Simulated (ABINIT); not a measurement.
## Quasiparticle gap of MoS2 (P6_3/mmc) in ABINIT

How does a plane-wave GW calculation on MoS2 (P6_3/mmc) run from the first input to the gap?

Program: ABINIT 10.8.3. Level of theory: PBE and many-body steps on it, plane waves. Results are calculated unless marked as measured.

The database entry behind the starting cell differs from later determinations by our own check (about 0.3 % long), so it need not match the best structure at ambient conditions.

**1. Set-up**

The structure is hexagonal, space group P6_3/mmc (No. 194). Conventional cell: a = 3.169 Å, b = 3.169 Å, c = 12.324 Å, α = 90.00°, β = 90.00°, γ = 120.00°. Mo has 6 S at 2.41 Å nearest. Nearest to S lie 3 Mo at 2.41 Å. Farther neighbours and most contacts between anions are not listed.

The cell and positions come from the Crystallography Open Database and are kept as given unless a step says otherwise.

**2. Ground state**

This step: ABINIT 10.8.3; DFT, PBE, plane waves, norm-conserving pseudopotentials.

The ground-state density comes first.

run.abi

```
acell 3*1.0 Angstrom
rprim 
  3.169000000004 -0.000000000001 0.000000000000
  -1.584500000001 2.744434504597 0.000000000000
  0.000000000000 0.000000000000 12.324000000000
ntypat 2
znucl 42 16
natom 6
typat 1 1 2 2 2 2
xred 
  0.333333333333 0.666666666667 0.250000000000
  0.666666666667 0.333333333333 0.750000000000
  0.333333333333 0.666666666667 0.623000000000
  0.666666666667 0.333333333333 0.123000000000
  0.333333333333 0.666666666667 0.877000000000
  0.666666666667 0.333333333333 0.377000000000
pp_dirpath "pseudos"
pseudos "Mo.upf, S.upf"
ecut 36
ngkpt 6 6 2
nshiftk 1
shiftk 0 0 0
kptopt 1
chksymbreak 0
nband 33
occopt 1
tolvrs 1e-10
nstep 60
prtwf 0
indata_prefix "in"
outdata_prefix "out"
tmpdata_prefix "tmp"
```

The run is started by

```bash
> OMP_NUM_THREADS=1 mpirun -n 4 abinit run.abi > log
```

Numbers of over 12 decimals in the logs are rounded to 6 here.

The program printed:

```text
.Version 10.8.3 of ABINIT. v10.8.2 released Aug 2026.

 Symmetries : space group P6_3/m m c (#194); Bravais hP (primitive hexag.)
================================================================================
 Values of the parameters that define the memory need of the present run
     intxc =       0    ionmov =       0      iscf =       7    lmnmax =       6
     lnmax =       6     mgfft =     128  mpssoang =       3    mqgrid =    6291
     natom =       6  nloc_mem =       1    nspden =       1   nspinor =       1
    nsppol =       1      nsym =      24    n1xccc =    2501    ntypat =       2
    occopt =       1   xclevel =       2
-    mband =          33        mffmem =           1         mkmem =           4
       mpw =        7490          nfft =      165888          nkpt =          14
================================================================================
  Rough estimation (10% accuracy) of disk space for files :
================================================================================

--------------------------------------------------------------------------------
------------- Echo of variables that govern the present computation ------------
--------------------------------------------------------------------------------
 -outvars: echo values of preprocessed input variables --------
            acell      1.8897261259E+00  1.8897261259E+00  1.8897261259E+00 Bohr

      chksymbreak           0
             ecut      3.60000000E+01 Hartree
-          fftalg         312

              ixc     -101130
              kpt      0.00000000E+00  0.00000000E+00  0.00000000E+00
                       1.66666667E-01  0.00000000E+00  0.00000000E+00
                       3.33333333E-01  0.00000000E+00  0.00000000E+00
                       5.00000000E-01  0.00000000E+00  0.00000000E+00
                       1.66666667E-01  1.66666667E-01  0.00000000E+00
                       3.33333333E-01  1.66666667E-01  0.00000000E+00
                       3.33333333E-01  3.33333333E-01  0.00000000E+00
                       0.00000000E+00  0.00000000E+00  5.00000000E-01
                       1.66666667E-01  0.00000000E+00  5.00000000E-01
                       3.33333333E-01  0.00000000E+00  5.00000000E-01
                       5.00000000E-01  0.00000000E+00  5.00000000E-01
[...]
kptrlatt        6    0    0      0    6    0      0    0    2
          kptrlen      3.59312526E+01
P           mkmem           4
            natom           6
            nband          33
            ngfft          36      36     128
             nkpt          14
            nstep          60
             nsym          24
           ntypat           2
              occ      2.000000  2.000000  2.000000  2.000000  2.000000  2.000000
                       2.000000  2.000000  2.000000  2.000000  2.000000  2.000000
                       2.000000  2.000000  2.000000  2.000000  2.000000  2.000000
                       2.000000  2.000000  2.000000  2.000000  2.000000  2.000000
                       2.000000  2.000000  0.000000  0.000000  0.000000  0.000000
[...]
prtwf           0
            rprim      3.1690000000E+00 -1.0000000000E-12  0.0000000000E+00
[...]
spgroup         194

           tolvrs      1.00000000E-10

             xred      3.3333333333E-01  6.6666666667E-01  2.5000000000E-01
[...]
znucl       42.00000   16.00000

================================================================================

 chkinp: Checking input parameters for consistency.

================================================================================
== DATASET  1 ==================================================================
-   mpi_nproc: 4, omp_nthreads: 1 (-1 if OMP is not activated)

--- !DatasetInfo
iteration_state: {dtset: 1, }
dimensions: {natom: 6, nkpt: 14, mband: 33, nsppol: 1, nspinor: 1, nspden: 1, mpw: 7490, }
cutoff_energies: {ecut:  36.0, pawecutdg:  -1.0, }
electrons: {nelect:   5.20000000E+01, charge:   0.00000000E+00, occopt:   1.00000000E+00, tsmear:   1.00000000E-02, }

 Real(R)+Recip(G) space primitive vectors, cartesian coordinates (Bohr,Bohr^-1):
 R(1)=  5.9885421  0.0000000  0.0000000  G(1)=  0.1669856  0.0964092  0.0000000
 R(2)= -2.9942710  5.1862296  0.0000000  G(2)=  0.0000000  0.1928183  0.0000000
 R(3)=  0.0000000  0.0000000 23.2889848  G(3)=  0.0000000  0.0000000  0.0429388
 Unit cell volume ucvol=  7.2330822E+02 bohr^3
 Angles (23,13,12)=  9.00000000E+01  9.00000000E+01  1.20000000E+02 degrees

 getcut: wavevector=  0.0000  0.0000  0.0000  ngfft=  36  36 128
         ecut(hartree)=     36.000   => boxcut(ratio)=   2.03490

--- Pseudopotential description ------------------------------------------------
- Mo Generated using ONCVPSP code by D. R. Hamann
- 42.00000  14.00000  171031                  znucl, zion, pspdat
12 -101130 2 -1 1640                          pspcod,pspxc,lmax,lloc,mmax
     nproj     2     2     2
  pspatm : epsatm=   15.95693798
         --- l  ekb(1:nproj) -->
[...]
pspatm: atomic psp has been read  and splines computed

- S Generated using ONCVPSP code by D. R. Hamann
- 16.00000   6.00000  171031                  znucl, zion, pspdat
[...]
ETOT  9  -184.89632061420    -2.107E-09 1.706E-04 4.393E-07
 ETOT 10  -184.89632061432    -1.168E-10 2.595E-04 4.454E-08
 ETOT 11  -184.89632061434    -1.907E-11 1.106E-04 4.078E-09
 ETOT 12  -184.89632061434     4.093E-12 1.802E-04 3.639E-10
 ETOT 13  -184.89632061434    -1.677E-12 6.883E-05 5.798E-11

 At SCF step   13       vres2   =  5.80E-11 < tolvrs=  1.00E-10 =>converged.

 Cartesian components of stress tensor (hartree/bohr^3)
  sigma(1 1)= -5.90480407E-05  sigma(3 2)=  0.00000000E+00
  sigma(2 2)= -5.90480407E-05  sigma(3 1)=  0.00000000E+00
  sigma(3 3)= -7.38400160E-05  sigma(2 1)=  0.00000000E+00

--- !ResultsGS
iteration_state: {dtset: 1, }
comment   : Summary of ground state results
lattice_vectors:
- [  5.9885421,  -0.0000000,   0.0000000, ]
- [ -2.9942710,   5.1862296,   0.0000000, ]
- [  0.0000000,   0.0000000,  23.2889848, ]
lattice_lengths: [   5.98854,    5.98854,   23.28898, ]
lattice_angles: [ 90.000,  90.000, 120.000, ] # degrees, (23, 13, 12)
lattice_volume:   7.2330822E+02
convergence: {deltae: -1.677E-12, res2:  5.798E-11, residm:  6.883E-05, diffor: null, }
etotal    :  -1.84896321E+02
entropy   :   0.00000000E+00
fermie    :   3.09959974E-01
cartesian_stress_tensor: # hartree/bohr^3
- [ -5.90480407E-05,   0.00000000E+00,   0.00000000E+00, ]
- [  0.00000000E+00,  -5.90480407E-05,   0.00000000E+00, ]
- [  0.00000000E+00,   0.00000000E+00,  -7.38400160E-05, ]
pressure_GPa:   1.8823E+00
xred      :
- [  3.3333E-01,   6.6667E-01,   2.5000E-01, Mo]
- [  6.6667E-01,   3.3333E-01,   7.5000E-01, Mo]
- [  3.3333E-01,   6.6667E-01,   6.2300E-01,  S]
- [  6.6667E-01,   3.3333E-01,   1.2300E-01,  S]
- [  3.3333E-01,   6.6667E-01,   8.7700E-01,  S]
- [  6.6667E-01,   3.3333E-01,   3.7700E-01,  S]
cartesian_forces: # hartree/bohr
- [  7.02551321E-31,   3.65056375E-30,  -0.00000000E+00, ]
- [  7.02551321E-31,  -2.83932736E-30,  -9.03272127E-32, ]
- [ -1.40510264E-30,  -1.62247278E-30,   1.03786198E-03, ]
- [  2.56087294E-43,   8.11236389E-31,   1.03786198E-03, ]
- [  7.02551321E-31,  -4.05618195E-31,  -1.03786198E-03, ]
- [ -7.02551321E-31,   4.05618195E-31,  -1.03786198E-03, ]
force_length_stats: {min:   2.92634879E-30, max:   1.03786198E-03, mean:   6.91907984E-04, }

 Integrated electronic density in atomic spheres:
 ------------------------------------------------
 Atom  Sphere_radius  Integrated_density
[...]
================================================================================

 ----iterations are completed or convergence reached----

 Mean square residual over all n,k,spin=   43.385E-08; max=  68.827E-06
 reduced coordinates (array xred) for    6 atoms
[...]
0.666666666667      0.333333333333      0.750000000000
       0.333333333333      0.666666666667      0.623000000000
       0.666666666667      0.333333333333      0.123000000000
       0.333333333333      0.666666666667      0.877000000000
       0.666666666667      0.333333333333      0.377000000000
 rms dE/dt=  1.1394E-02; max dE/dt=  2.4171E-02; dE/dt below (all hartree)
    1      -0.000000000000     -0.000000000000      0.000000000000
    2      -0.000000000000      0.000000000000      0.000000000000
    3       0.000000000000      0.000000000000     -0.024170751752
    4      -0.000000000000     -0.000000000000     -0.024170751752
    5      -0.000000000000      0.000000000000      0.024170751752
    6       0.000000000000     -0.000000000000      0.024170751752

 cartesian coordinates (angstrom) at end:
    1      6.7e-13     1.829623     3.081000
    2      1.584500     0.914812     9.243000
    3      6.7e-13     1.829623     7.677852
    4      1.584500     0.914812     1.515852
[...]
cartesian forces (hartree/bohr) at end:
[...]
frms,max,avg= 4.8925283E-04 1.0378620E-03   0.000E+00  0.000E+00  0.000E+00 h/b

 cartesian forces (eV/Angstrom) at end:
[...]
2      0.000000    -0.000000    -0.000000
    3     -0.000000    -0.000000     0.053369
    4      0.000000     0.000000     0.053369
    5      0.000000    -0.000000    -0.053369
    6     -0.000000     0.000000    -0.053369
 frms,max,avg= 2.5158392E-02 5.3369009E-02   0.000E+00  0.000E+00  0.000E+00 e/A
 length scales=  1.889726125908  1.889726125908  1.889726125908 bohr
              =  1.000000000000  1.000000000000  1.000000000000 angstroms
 prteigrs : about to open file out_EIG
 Fermi (or HOMO) energy (hartree) =   0.30996   Average Vxc (hartree)=  -0.40245
 Eigenvalues (hartree) for nkpt=  14  k points:
 kpt#   1, nband= 33, wtk=  0.01389, kpt=  0.0000  0.0000  0.0000 (reduced coord)
  -1.95125   -1.95125   -1.00128   -1.00127   -0.99293   -0.99293   -0.99293   -0.99293
  -0.23958   -0.22966   -0.19514   -0.17888    0.05790    0.09584    0.18196    0.18981
   0.18981    0.19029    0.19029    0.23000    0.23000    0.23172    0.23172    0.26647
   0.26790    0.30996    0.38712    0.38733    0.38816    0.38827    0.39315    0.39331
   0.39947
 prteigrs : prtvol=0 or 1, do not print more k-points.

--- !EnergyTerms
iteration_state     : {dtset: 1, }
comment             : Components of total free energy in Hartree
kinetic             :  6.00147592861246E+01
hartree             :  5.39885223318747E+01
xc                  : -3.33780456302612E+01
Ewald energy        : -1.19847493795111E+02
psp_core            :  4.88769548579594E+00
local_psp           : -1.73802185837384E+02
non_local_psp       :  2.32404275446236E+01
total_energy        : -1.84896320614338E+02
total_energy_eV     : -5.03128519569748E+03
band_energy         : -1.61958635705189E+01

 Cartesian components of stress tensor (hartree/bohr^3)
  sigma(1 1)= -5.90480407E-05  sigma(3 2)=  0.00000000E+00
  sigma(2 2)= -5.90480407E-05  sigma(3 1)=  0.00000000E+00
  sigma(3 3)= -7.38400160E-05  sigma(2 1)=  0.00000000E+00

-Cartesian components of stress tensor (GPa)         [Pressure=  1.8823E+00 GPa]
- sigma(1 1)= -1.73725334E+00  sigma(3 2)=  0.00000000E+00
- sigma(2 2)= -1.73725334E+00  sigma(3 1)=  0.00000000E+00
- sigma(3 3)= -2.17244827E+00  sigma(2 1)=  0.00000000E+00

== END DATASET(S) ==============================================================
================================================================================

 -outvars: echo values of variables after computation  --------
           etotal     -1.8489632061E+02
            nband          33
             nkpt          14
          spgroup         194
 [... the other variables as echoed above ...]

 Calculation completed.
```

Elapsed: 45 s, on 4 MPI ranks of Arm Neoverse V2, shared host; peak memory 0.44 GiB.

Numbers from this step:

```yaml
total_energy: -5031.2852 eV
gap: 0.8887 eV
k_of_the_valence_top: 0, 0, 0
k_of_the_conduction_bottom: 0.1667, 0.1667, 0
least_direct_gap: 1.654 eV
pressure: 1.882 GPa
```

The gap is indirect, with the least direct gap 0.77 eV higher.

The cutoff was set for levels, not for stress, so the pressure can be off by some GPa.

(Part 1 of 3 ends here.)

[Paths, hosts, dates, memory and timing lines, banners, echoed tables and standing remarks are left out of the program output.]

[Logs are printed without paths, hosts, clocks, repeated set-up lines and the standing remarks that a program may print on its own settings, such as how far it seeks lower states.]

[Runs of the session that timed out or met a known fault of the program may be left out.]

[Hosts, paths, dates, database ids (printed as entryN), source tags and the programs' standing remarks are cut or masked in the printed files.]

[G0W0 gaps are taken among the corrected bands and points alone; a level outside them can change the order at an edge.]

[Where the unnamed code stands beside ABINIT at settings called matched, ABINIT's density can come from a denser mesh and the files from another edition; pairs whose starting gaps differed by over 0.03 eV were left out, so agreement reads better than it is.]
